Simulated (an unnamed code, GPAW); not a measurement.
# Reading EPR parameters

A crystal has the composition CsMI3, where M is a 3d element. A calculation (PBE+U, spin-orbit coupling in second variation, the unnamed code) gives:

* S: 5/2
* g, averaged over the cell's ions: ⊥ 2.0070, ∥ 2.0086
* D, with anisotropic exchange: +0.568 cm⁻¹ (+17 GHz)
* moment in its sphere: 4.62 μB

Q: Name the magnetic ion and its oxidation state.

The crystal is CsMnI3, space group P6_3/mmc. The spin sits on Mn, with 6 I at 2.92 Å round it. With the usual charges of the other elements M must be +2. The high-spin ion of that charge with S = 5/2 in this row is Mn²⁺ high-spin d⁵. Low-spin ions are left aside. The shift from the free-electron value is small, as for a half-filled shell without orbital momentum.

Cost of the run (unnamed code, SCF and magnetic anisotropy, PBE+U, spin-polarised, CsMnI3, 10 atoms, k-mesh 3×3×3, cutoff 420 eV): 2.3 min of wall time on 4 threads of Arm Neoverse V1, shared host.

[Hosts, paths, dates, database ids (printed as entryN), source tags and the programs' standing remarks are cut or masked in the printed files.]
